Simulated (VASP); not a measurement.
# CaO: how much of the PBE0 gap opening is lost in HSE06 when long-range exchange is removed

## Problem

Calcium oxide in the rock-salt structure is a wide-gap ionic insulator. In PBE its gap is indirect, from Γ to the zone-boundary point X. A global hybrid such as PBE0 widens this gap by mixing in exact exchange at all distances. HSE06 uses the same share but keeps it only at short range, and its gap is smaller. Anyone who places defect levels or band offsets in such an oxide needs to know how much of the difference comes from the range parameter alone.

| quantity | symbol | value | unit | origin |
| --- | --- | --- | --- | --- |
| k-point mesh of the calculation | k | 5×5×5 | – | setting of the run |
| k-point mesh of the PBE run | k_0 | 8×8×8 | – | setting of the run |
| band edges (indirect gap): valence top, conduction bottom (fractional k) | k_v, k_c | (0, 0, 0), (0.5, 0, 0.5) | – | computed [1] |
| PBE gap | E_g(0) | 3.638 | eV | computed [1] |
| share of exact exchange in the global hybrid | α_g | 0.25 | – | setting of the run |
| gap of that global hybrid | E_g(α_g) | 6.040 | eV | computed [2] |
| share of short-range exact exchange in HSE | α | 0.25 | – | setting of the run |
| range parameter of HSE06 | ω_6 | 0.2 | 1/Å | setting of the run |
| computed HSE06 gap, used from here on to size the hole | E_g^HSE06 | 5.321 | eV | computed [3] |
| electronic dielectric constant, mean (field response) | ε_∞ | 3.844 | – | computed [4] |
| functional and k mesh of the field response | k_ε | LDA, 10×10×10 | – | setting of the run |

[1] Computed: VASP 6.6.1, plane waves and PAW, Kohn-Sham DFT, PBE.

[2] Computed: VASP 6.6.1, plane waves and PAW, Kohn-Sham DFT, PBE0.

[3] Computed: VASP 6.6.1, plane waves and PAW, Kohn-Sham DFT, HSE06.

[4] Computed: VASP 6.6.1, plane waves and PAW, Kohn-Sham DFT, LDA.

Constants: e^2/4πε_0 = 14.4 eV Å; a_B = 0.52918 Å.

1. Derive an upper limit for the gap lost with the long-range exchange, and estimate the HSE06 gap from it.
2. Use the computed HSE06 gap to find what share of this limit occurs, and what range of exchange it implies.
3. Find the gap of a global hybrid whose share is 1/ε∞, and decide whether dielectric screening in CaO justifies the loss.

## The gap and the share of exact exchange

In generalised Kohn–Sham theory a share α of the semilocal exchange potential v_x is replaced by the exact exchange operator V_x:

h(α) = h(0) + α (V_x − v_x)

If the orbitals hardly change, each level moves by α times the expectation value of the bracket. The gap is then linear in α:

E_g(α) = E_g(0) + α dE_g/dα

The two computed gaps give the slope:

dE_g/dα = (6.040 − 3.638) eV / 0.25 = 9.608 eV

At the share used in HSE06,

E_g^glob = 3.638 eV + 0.25 × 9.608 eV = 6.040 eV

This is the PBE0 gap put in at the start, because the two shares are equal. The agreement holds by construction.

## What the long-range part can contribute

HSE splits the interaction as

1/r = erfc(ωr)/r + erf(ωr)/r

and keeps exact exchange for the first term only. With t = rs in the definition of the error function, the second term becomes

v(r) = erf(ωr)/r = (2/√π) ∫₀^ω exp(−s²r²) ds

For ωr ≪ 1 the exponential is 1, and v tends to the constant c = 2ω/√π, which is also its largest value.

Exact exchange with the interaction v lowers a level ψ by (e²/4πε₀)X, where

X = ∫∫ ψ∗(r) ρ(r,r′) v(|r − r′|) ψ(r′) d³r d³r′

and ρ(r,r′) = Σⱼ ψⱼ(r) ψⱼ∗(r′) runs over the filled levels of the same spin. If v is the constant c, ρ acts as a projector on the filled levels: X = c for a filled level and X = 0 for an empty one.

These values are also limits for the true v. It is a sum of Gaussians, so it can be written as a sum of plane waves exp(i**g**·**r**) with positive weights w(**g**) that add up to v(0) = c. Then

X = ∫ w(**g**) Σⱼ |⟨ψⱼ|exp(−i**g**·**r**)|ψ⟩|² d³g

The sum over filled levels lies between 0 and 1, so X lies between 0 and c. The two edges therefore cannot differ by more than c.

HSE puts semilocal long-range exchange in place of what it removes. For a constant interaction and a hole of one electron, that energy is −½c(e²/4πε₀) per electron. Its potential is the same constant everywhere and drops out of the gap. What remains of it at finite ω is neglected. The largest loss is

L₆^max = α (e²/4πε₀) 2ω/√π

L₆^max = 0.25 × 14.4 eV Å × 2 × 0.2 Å⁻¹ / √π = 0.8124 eV

and the estimated HSE06 gap is

E_g^06 = 6.040 eV − 0.8124 eV = 5.228 eV

## The range of the exchange

Let the separations that matter follow a Gaussian of width σ along each Cartesian axis. The mean of exp(−s²r²) is a product of three equal factors, (1 + 2σ²s²)^(−3/2), and

⟨v⟩ = (2/√π) ∫₀^ω (1 + 2σ²s²)^(−3/2) ds = (2ω/√π) / √(1 + 2ω²σ²)

The share of the largest loss that occurs is thus q = 1/√(1 + 2ω²σ²). The loss still grows with ω, but more slowly than in proportion. From here on the computed HSE06 gap is an input:

q = (6.040 − 5.321) eV / 0.8124 eV = 0.885

σ = √[(1/q² − 1)/2] / ω = √[(1/0.885² − 1)/2] / 0.2 Å⁻¹ = 1.9 Å

This width belongs to both edges together. A slight lowering of the empty edge by exchange also reduces q, so σ is not a direct measure of how far the valence states extend.

## A share set by the dielectric constant

In a solid, the electrons screen long-range exchange to about 1/ε∞ of its bare strength. A global hybrid with that share has the gap

E_g^(1/ε) = 3.638 eV + 9.608 eV / 3.844 = 6.137 eV

With this ε∞ the share is 1 / 3.844 = 0.260, close to that of PBE0. But ε∞ comes from LDA, which as a rule makes the gap of an insulator too small and its electrons too easy to polarise. The true ε∞ is then probably smaller, so the share and the gap of 6.137 eV are more likely too low than too high. Dielectric screening in CaO therefore does not justify removing all exact exchange at long range, as HSE06 does. It favours a share of about a quarter or more, but the LDA value cannot settle how much more, nor show that the share in PBE0 is the right one.

## How far the estimate holds

| step | symbol | value | unit |
| --- | --- | --- | --- |
| slope of the gap with the share | dE_g/dα | 9.608 | eV |
| global-hybrid gap at HSE's share | E_g^glob | 6.040 | eV |
| largest loss | L_6^max | 0.8124 | eV |
| HSE06 gap with the largest loss | E_g^06 | 5.228 | eV |
| share of the largest loss that occurs | q | 0.885 | – |
| effective range of the exchange at the two edges that this implies, read as a Gaussian width | σ | 1.9 | Å |
| gap of a global hybrid with share 1/ε∞ | E_g^1/ε | 6.137 | eV |

| quantity | estimate | reference | unit | estimate less reference |
| --- | --- | --- | --- | --- |
| HSE06 gap with the largest loss, against the HSE06 calculation | 5.228 | 5.321 (a) | eV | −0.093 (−1.7 %) |

(a) Full calculation, as in [3].

The reference is a computed HSE06 gap, not a measurement. The estimate is 0.093 eV too low, but the 1.7 % flatters it, since most of the gap was put in with the PBE0 value. The fairer test is the loss itself: 0.8124 eV estimated against 0.719 eV between the two computed gaps, too large by about 13 %.

The sign is the one the derivation requires, because a finite range of exchange can only reduce the loss below its limit. The width σ is fitted to this reduction, so it expresses the miss as a length and is no independent test of the explanation.

The k mesh limits what σ can say. Unscreened exchange converges slowly with the mesh, and on 5×5×5 points the treatment of the Coulomb singularity can plausibly move the PBE0 gap by several hundredths of an eV. A shift of 0.05 eV would change σ by roughly 0.6 Å, so only its order of magnitude is secure.

In both hybrid calculations the band edges lie at Γ and X, as in PBE, so all three gaps refer to the same pair of k-points. However, X is not a point of the 5×5×5 mesh, which has an odd number of divisions along each axis. The hybrid levels at X come from the band path, with the exchange summed over a mesh that contains Γ but not X. The mesh error can therefore differ between the two edges and need not cancel in the gap.

The gap for the share 1/ε∞ has no reference here, and it carries the error of the LDA dielectric constant. Its opening above the PBE gap is proportional to 1/ε∞, so this opening is too small by the same factor by which ε∞ is too large.

The simple limit puts the loss at about a third of the PBE0 opening. The computed gaps give about three tenths: this is the part of the opening that HSE06 loses through the range parameter alone.

## A neighbouring quantity

The same law gives the gap of a screened hybrid with the same share but another range parameter. If ω is halved, the loss should fall to slightly more than half, with σ unchanged. Gaps at several values of ω would test whether one width describes the exchange at both edges. Carried back to ω = 0 by the law, they would also check the PBE0 gap against the error from its Coulomb singularity.

Measured cost of this study's runs, whether or not they are used above (VASP, CaO, 2 atoms, cutoff 460 eV), all on 4 MPI ranks of Intel Xeon 6975P-C (Granite Rapids), shared host:

| run | level | k-mesh | wall time |
| --- | --- | --- | --- |
| relaxation of atoms | LDA | 8×8×8 | 1.6 s |
| SCF and bands | PBE | 8×8×8 | 4.4 s |
| SCF and bands | HSE06 | 5×5×5 | 3.2 min |
| dielectric response | LDA | 10×10×10 | 19 s |
| SCF and bands | PBE0 | 5×5×5 | 2.9 min |

[Starting structures of one or more of these runs were taken from the Crystallography Open Database.]
